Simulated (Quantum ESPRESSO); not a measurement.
**YbS: energy against a fixed spin moment**

Aim: the energy of YbS as a function of the total spin moment of its primitive cell.

Method: PBE with U = 7.5 eV on Yb f (atomic projectors); plane waves with SSSP 1.3 efficiency PBE potentials, no spin-orbit coupling, in Quantum ESPRESSO 7.5.

The database entry behind the starting cell differs from later determinations by our own check (about 0.3 % short), so it need not match the best structure at ambient conditions.

### Step 1. The starting structure

It takes space group Fm-3m (No. 225, cubic). Conventional cell: a = 5.677 Å, b = 5.677 Å, c = 5.677 Å, α = 90.00°, β = 90.00°, γ = 90.00°. Nearest to Yb lie 6 S at 2.84 Å. Nearest to S lie 6 Yb at 2.84 Å. Farther neighbours and most contacts between anions are not listed.

The cell comes from the Crystallography Open Database.

### Step 2. The free run

The input, pw.in:

```
&CONTROL
  calculation = 'scf'
  prefix = 'pwscf'
  outdir = './tmp'
  pseudo_dir = './pseudo'
  disk_io = 'nowf'
/
&SYSTEM
  ibrav = 0
  celldm(1) = 8
  nat = 2
  ntyp = 2
  ecutwfc = 50
  ecutrho = 400
  nbnd = 22
  occupations = 'smearing'
  smearing = 'fd'
  degauss = 0.00999582
  nspin = 2
  starting_magnetization(1) = 0.0417
  starting_magnetization(2) = 0
/
&ELECTRONS
  conv_thr = 4d-09
  electron_maxstep = 150
  mixing_beta = 0.3
/
ATOMIC_SPECIES
Yb    173.0540 Yb.paw.z_24.atompaw.wentzcovitch.v1.2.upf
S      32.0600 s_pbe_v1.4.uspp.F.UPF
CELL_PARAMETERS alat
   0.0000000000000    0.6704984505938    0.6704984505938
   0.6704984505938    0.0000000000000    0.6704984505938
   0.6704984505938    0.6704984505938    0.0000000000000
ATOMIC_POSITIONS crystal
Yb      0.5000000000    0.5000000000    0.5000000000
S       0.0000000000    0.0000000000    0.0000000000
K_POINTS automatic
6 6 6 0 0 0
HUBBARD {atomic}
U Yb-4f 7.5000
```

Run with:

```bash
$ OMP_NUM_THREADS=1 mpirun -n 2 pw.x -nk 2 -in pw.in > pw.out
```

Log:

```text
Program PWSCF v.7.5 starts

     file Yb.paw.z_24.atompaw.wentzcovitch.v1.2.upf: wavefunction(s)  6S 0P 5D 0D 4F 0F renormalized
     Message from routine setup:
     using ibrav=0 with symmetry is DISCOURAGED, use correct ibrav instead

     K-points division:     npool     =       2
     Subspace diagonalization in iterative solution of the eigenvalue problem:

     G-vector sticks info
     --------------------
     sticks:   dense  smooth     PW     G-vecs:    dense   smooth      PW
     Sum        1585     793    241                41655    14649    2445

     Using Slab Decomposition

     bravais-lattice index     =            0
     lattice parameter (alat)  =       8.0000  a.u.
     unit-cell volume          =     308.6692 (a.u.)^3
     number of atoms/cell      =            2
     number of atomic types    =            2
     number of electrons       =        30.00
     number of Kohn-Sham states=           22
     kinetic-energy cutoff     =      50.0000  Ry
     charge density cutoff     =     400.0000  Ry
     scf convergence threshold =      4.0E-09
     mixing beta               =       0.3000
     number of iterations used =            8  plain     mixing
     Exchange-correlation=  SLA  PW   PBX  PBC
                           (   1   4   3   4   0   0   0)
     Hubbard projectors: atomic
     Hubbard parameters of DFT+U (Dudarev formulation) in eV:
     U(Yb-4f) =  7.5000

     Internal variables: lda_plus_u =T, lda_plus_u_kind = 0

     Internal variables: orbital_resolved =F, hub_pot_fix =F, apply_U = F

     celldm(1)=   8.000000  celldm(2)=   0.000000  celldm(3)=   0.000000
     celldm(4)=   0.000000  celldm(5)=   0.000000  celldm(6)=   0.000000

     crystal axes: (cart. coord. in units of alat)
               a(1) = (   0.000000   0.670498   0.670498 )
               a(2) = (   0.670498   0.000000   0.670498 )
               a(3) = (   0.670498   0.670498   0.000000 )

     reciprocal axes: (cart. coord. in units 2 pi/alat)
               b(1) = ( -0.745714  0.745714  0.745714 )
               b(2) = (  0.745714 -0.745714  0.745714 )
               b(3) = (  0.745714  0.745714 -0.745714 )

     PseudoPot. # 1 for Yb read from file:
     Yb.paw.z_24.atompaw.wentzcovitch.v1.2.upf
     Pseudo is Projector augmented-wave + core cor, Zval = 24.0
     Generated using ATOMPAW code
     Shape of augmentation charge: BESSEL
     Using radial grid of 1117 points,  8 beta functions with:
                l(1) =   0
                l(2) =   0
                l(3) =   1
                l(4) =   1
                l(5) =   2
                l(6) =   2
                l(7) =   3
                l(8) =   3
     Q(r) pseudized with 0 coefficients

     PseudoPot. # 2 for S  read from file:
     s_pbe_v1.4.uspp.F.UPF
     Pseudo is Ultrasoft + core correction, Zval =  6.0
     Generated by new atomic code, or converted to UPF format
     Using radial grid of  907 points,  6 beta functions with:
                l(1) =   0
                l(2) =   0
                l(3) =   1
                l(4) =   1
                l(5) =   2
                l(6) =   2
     Q(r) pseudized with  8 coefficients,  rinner =    1.300   1.300   1.300
                                                       1.300   1.300

     atomic species   valence    mass     pseudopotential
     Yb               24.00   173.05400     Yb( 1.00)
     S                 6.00    32.06000     S ( 1.00)

     Starting magnetic structure
     atomic species   magnetization
     Yb              0.042
     S               0.000

     48 Sym. Ops., with inversion, found

   Cartesian axes

     site n.     atom                  positions (alat units)
         1        Yb     tau(   1) = (   0.6704985   0.6704985   0.6704985  )
         2        S      tau(   2) = (   0.0000000   0.0000000   0.0000000  )

     number of k points=    16  Fermi-Dirac smearing, width (Ry)=  0.0100
                       cart. coord. in units 2pi/alat
        k(    1) = (   0.0000000   0.0000000   0.0000000), wk =   0.0046296
        k(    2) = (   0.1242856   0.1242856  -0.1242856), wk =   0.0370370
        k(    3) = (   0.2485713   0.2485713  -0.2485713), wk =   0.0370370
        k(    4) = (  -0.3728569  -0.3728569   0.3728569), wk =   0.0185185
        k(    5) = (   0.2485713   0.0000000  -0.0000000), wk =   0.0277778
        [... 11 further k-points ...]

     Dense  grid:    41655 G-vectors     FFT dimensions: (  50,  50,  50)

     Smooth grid:    14649 G-vectors     FFT dimensions: (  36,  36,  36)

     Generating pointlists ...
     new r_m :   0.2766 (alat units)  2.2126 (a.u.) for type    1
     new r_m :   0.2766 (alat units)  2.2126 (a.u.) for type    2

     Initial potential from superposition of free atoms

     starting charge      29.9960, renormalised to      30.0000

     STARTING HUBBARD OCCUPATIONS:

     =================== HUBBARD OCCUPATIONS ===================
     ------------------------ ATOM    1 ------------------------
     Tr[ns(  1)] (up, down, total) =   7.00000  6.00000 13.00000
     Atomic magnetic moment for atom   1 =   1.00000
     [... lines left out ...]
     Number of occupied Hubbard levels =   13.0000

     Atomic wfc used for Hubbard projectors are NOT orthogonalized

     Starting wfcs are   36 randomized atomic wfcs
     Checking if some PAW data can be deallocated...

     Self-consistent Calculation

     iteration #  1     ecut=    50.00 Ry     beta= 0.30
     Davidson diagonalization with overlap
     ethr =  1.00E-02,  avg # of iterations =  7.1

     =================== HUBBARD OCCUPATIONS ===================
     ------------------------ ATOM    1 ------------------------
     Tr[ns(  1)] (up, down, total) =   7.01196  7.01105 14.02302
     Atomic magnetic moment for atom   1 =   0.00091
     [... lines left out ...]
     Number of occupied Hubbard levels =   14.0230

     total energy              =   -1035.34882290 Ry
     estimated scf accuracy    <       0.37739166 Ry

     total magnetization       =     0.00 Bohr mag/cell
     absolute magnetization    =     0.04 Bohr mag/cell

     iteration #  2     ecut=    50.00 Ry     beta= 0.30
     Davidson diagonalization with overlap
     ethr =  1.26E-03,  avg # of iterations =  2.4

     total energy              =   -1035.46764691 Ry
     estimated scf accuracy    <       0.02561972 Ry

     total magnetization       =     0.00 Bohr mag/cell
     absolute magnetization    =     0.04 Bohr mag/cell

     iteration #  3     ecut=    50.00 Ry     beta= 0.30
     Davidson diagonalization with overlap
     ethr =  8.54E-05,  avg # of iterations =  3.8

     total energy              =   -1035.47076514 Ry
     estimated scf accuracy    <       0.00843777 Ry

     total magnetization       =     0.00 Bohr mag/cell
     absolute magnetization    =     0.03 Bohr mag/cell

     [... further iterations left out ...]

     iteration # 13     ecut=    50.00 Ry     beta= 0.30
     Davidson diagonalization with overlap
     ethr =  8.88E-10,  avg # of iterations =  2.8

     total energy              =   -1035.47305849 Ry
     estimated scf accuracy    <       0.00000005 Ry

     total magnetization       =     0.00 Bohr mag/cell
     absolute magnetization    =     0.00 Bohr mag/cell

     iteration # 14     ecut=    50.00 Ry     beta= 0.30
     Davidson diagonalization with overlap
     ethr =  1.76E-10,  avg # of iterations =  1.7

     total energy              =   -1035.47305847 Ry
     estimated scf accuracy    <       0.00000004 Ry

     total magnetization       =     0.00 Bohr mag/cell
     absolute magnetization    =     0.00 Bohr mag/cell

     iteration # 15     ecut=    50.00 Ry     beta= 0.30
     Davidson diagonalization with overlap
     ethr =  1.24E-10,  avg # of iterations =  2.0

     total energy              =   -1035.47305848 Ry
     estimated scf accuracy    <          6.0E-09 Ry

     total magnetization       =     0.00 Bohr mag/cell
     absolute magnetization    =     0.00 Bohr mag/cell

     iteration # 16     ecut=    50.00 Ry     beta= 0.30
     Davidson diagonalization with overlap
     ethr =  2.00E-11,  avg # of iterations =  2.0

     Magnetic moment per site  (integrated on atomic sphere of radius R)
     atom   1 (R=0.277)  charge= 21.8094  magn= -0.0000
     atom   2 (R=0.277)  charge=  5.2674  magn= -0.0000

     End of self-consistent calculation

     =================== HUBBARD OCCUPATIONS ===================
     ------------------------ ATOM    1 ------------------------
     Tr[ns(  1)] (up, down, total) =   6.95867  6.95867 13.91733
     Atomic magnetic moment for atom   1 =  -0.00000
     [... lines left out ...]
     Number of occupied Hubbard levels =   13.9173

     [... lines left out ...]
     the Fermi energy is    11.7103 ev

!    total energy              =   -1035.47305847 Ry
     estimated scf accuracy    <          1.8E-09 Ry
     smearing contrib. (-TS)   =      -0.00027041 Ry
     internal energy E=F+TS    =   -1035.47278806 Ry

     The total energy is F=E-TS. E is the sum of the following terms:
     one-electron contribution =    -391.96759215 Ry
     hartree contribution      =     180.04459120 Ry
     xc contribution           =     -47.09075053 Ry
     ewald contribution        =    -290.80778052 Ry
     Hubbard energy            =       0.02264364 Ry
     one-center paw contrib.   =    -485.67389970 Ry

     total magnetization       =     0.00 Bohr mag/cell
     absolute magnetization    =     0.00 Bohr mag/cell

     convergence has been achieved in  16 iterations

=------------------------------------------------------------------------------=
   JOB DONE.
=------------------------------------------------------------------------------=
```

Wall time 51 s (2 MPI ranks of Intel Xeon Platinum 8375C at 2.90GHz (Ice Lake), shared host); peak memory 0.57 GiB; 1.7 min of CPU time.

The spin moment in the atom's sphere vanishes on all atoms.

Read from the output:

```
smearing term TS       : 0.003679 eV
magnetization          : 0 μB
absolute magnetization : 0 μB
final state            : non-magnetic
```

### Step 3. Moment fixed at 0 μB

The two spin channels are filled to separate Fermi energies, so that the total moment meets the target. Half of the up one less the down one is the slope dE/dM.

Edit pw.in of step 2 so:

```diff
@@ -19,4 +19,5 @@
   nspin = 2
-  starting_magnetization(1) = 0.0417
+  starting_magnetization(1) = 0.0021
   starting_magnetization(2) = 0
+  tot_magnetization = 0
 /
```

Log:

```text
     [... lines left out ...]
Program PWSCF v.7.5 starts
     [... lines left out ...]
     number of atoms/cell      =            2
     [... lines left out ...]
     number of electrons       =        30.00 (up:  15.00, down:  15.00)
     number of Kohn-Sham states=           22
     kinetic-energy cutoff     =      50.0000  Ry
     charge density cutoff     =     400.0000  Ry
     scf convergence threshold =      4.0E-09
     [... lines left out ...]
     48 Sym. Ops., with inversion, found
     [... lines left out ...]
     number of k points=    16  Fermi-Dirac smearing, width (Ry)=  0.0100
     [... lines left out ...]
     iteration # 12     ecut=    50.00 Ry     beta= 0.30
     [... lines left out ...]
     Magnetic moment per site  (integrated on atomic sphere of radius R)
     atom   1 (R=0.277)  charge= 21.8094  magn= -0.0000
     atom   2 (R=0.277)  charge=  5.2674  magn= -0.0000
     [... lines left out ...]
     Tr[ns(  1)] (up, down, total) =   6.95867  6.95867 13.91734
     [... lines left out ...]
     the spin up/dw Fermi energies are    11.7102   11.7102 ev
!    total energy              =   -1035.47305848 Ry
     estimated scf accuracy    <          6.0E-10 Ry
     smearing contrib. (-TS)   =      -0.00027038 Ry
     [... lines left out ...]
     total magnetization       =     0.00 Bohr mag/cell
     absolute magnetization    =     0.00 Bohr mag/cell
     convergence has been achieved in  12 iterations
```

Run time: 42 s. Hardware: 2 MPI ranks; peak memory 0.36 GiB.

This step gave:

| Item | Value |
| --- | --- |
| magnetization | 0 μB |
| absolute magnetization | 0 μB |
| half the difference of the two Fermi energies | 0 meV |
| largest moment | 0 μB |

### Step 4. Moment fixed at 0.1 μB

Edit pw.in of step 3 so:

```diff
@@ -19,5 +19,5 @@
   nspin = 2
-  starting_magnetization(1) = 0.0021
+  starting_magnetization(1) = 0.0042
   starting_magnetization(2) = 0
-  tot_magnetization = 0
+  tot_magnetization = 0.1
 /
```

Log:

```text
     [... lines left out ...]
Program PWSCF v.7.5 starts
     [... lines left out ...]
     number of atoms/cell      =            2
     [... lines left out ...]
     number of electrons       =        30.00 (up:  15.05, down:  14.95)
     number of Kohn-Sham states=           22
     kinetic-energy cutoff     =      50.0000  Ry
     charge density cutoff     =     400.0000  Ry
     scf convergence threshold =      4.0E-09
     [... lines left out ...]
     48 Sym. Ops., with inversion, found
     [... lines left out ...]
     number of k points=    16  Fermi-Dirac smearing, width (Ry)=  0.0100
     [... lines left out ...]
     iteration # 21     ecut=    50.00 Ry     beta= 0.30
     [... lines left out ...]
     Magnetic moment per site  (integrated on atomic sphere of radius R)
     atom   1 (R=0.277)  charge= 21.7977  magn=  0.0540
     atom   2 (R=0.277)  charge=  5.2630  magn=  0.0080
     [... lines left out ...]
     Tr[ns(  1)] (up, down, total) =   6.96476  6.92514 13.88990
     [... lines left out ...]
     the spin up/dw Fermi energies are    12.6767   11.0693 ev
!    total energy              =   -1035.46910802 Ry
     estimated scf accuracy    <          1.8E-10 Ry
     smearing contrib. (-TS)   =      -0.00264701 Ry
     [... lines left out ...]
     total magnetization       =     0.10 Bohr mag/cell
     absolute magnetization    =     0.10 Bohr mag/cell
     convergence has been achieved in  21 iterations
```

The job ended after 66 s (2 MPI ranks; peak memory 0.57 GiB).

Spin moment in the atom's sphere by atom:

| atom | spin moment in the atom's sphere (μB) |
| --- | --- |
| Yb1 | 0.0540 |
| S2 | 0.0080 |

This step gave:

| Property | Result |
| --- | --- |
| magnetization | 0.1 μB |
| absolute magnetization | 0.1 μB |
| half the difference of the two Fermi energies | 803.7 meV |

### Step 5. Moment fixed at 0.2 μB

Edit pw.in of step 4 so:

```diff
@@ -19,5 +19,5 @@
   nspin = 2
-  starting_magnetization(1) = 0.0042
+  starting_magnetization(1) = 0.0083
   starting_magnetization(2) = 0
-  tot_magnetization = 0.1
+  tot_magnetization = 0.2
 /
```

Log:

```text
     [... lines left out ...]
Program PWSCF v.7.5 starts
     [... lines left out ...]
     number of atoms/cell      =            2
     [... lines left out ...]
     number of electrons       =        30.00 (up:  15.10, down:  14.90)
     number of Kohn-Sham states=           22
     kinetic-energy cutoff     =      50.0000  Ry
     charge density cutoff     =     400.0000  Ry
     scf convergence threshold =      4.0E-09
     [... lines left out ...]
     48 Sym. Ops., with inversion, found
     [... lines left out ...]
     number of k points=    16  Fermi-Dirac smearing, width (Ry)=  0.0100
     [... lines left out ...]
     iteration # 13     ecut=    50.00 Ry     beta= 0.30
     [... lines left out ...]
     Magnetic moment per site  (integrated on atomic sphere of radius R)
     atom   1 (R=0.277)  charge= 21.7858  magn=  0.1072
     atom   2 (R=0.277)  charge=  5.2592  magn=  0.0192
     [... lines left out ...]
     Tr[ns(  1)] (up, down, total) =   6.97002  6.89160 13.86162
     [... lines left out ...]
     the spin up/dw Fermi energies are    12.9179   10.8576 ev
!    total energy              =   -1035.46228054 Ry
     estimated scf accuracy    <          9.6E-10 Ry
     smearing contrib. (-TS)   =      -0.00441973 Ry
     [... lines left out ...]
     total magnetization       =     0.20 Bohr mag/cell
     absolute magnetization    =     0.20 Bohr mag/cell
     convergence has been achieved in  13 iterations
```

Wall time 43 s (2 MPI ranks); peak memory 0.56 GiB; 86 s of CPU time.

Numbers from this step:

```yaml
magnetization: 0.2 μB
absolute_magnetization: 0.2 μB
half_the_difference_of_the_two_fermi_energies: 1030 meV
largest_moment: 0.1072 μB
```

[end of part 1 of 2]

[Logs and program files are shortened in this print: banners, set-up blocks, solver, clock and traceback lines can be left out without a mark of their own.]

[Logs are printed without paths, hosts, clocks, repeated set-up lines and the standing remarks that a program may print on its own settings, such as how far it seeks lower states.]

[Hosts, paths, dates, database ids (printed as entryN), source tags and the programs' standing remarks are cut or masked in the printed files.]

[Where a cell is said to come from a database of computed structures, the database is the Materials Project.]
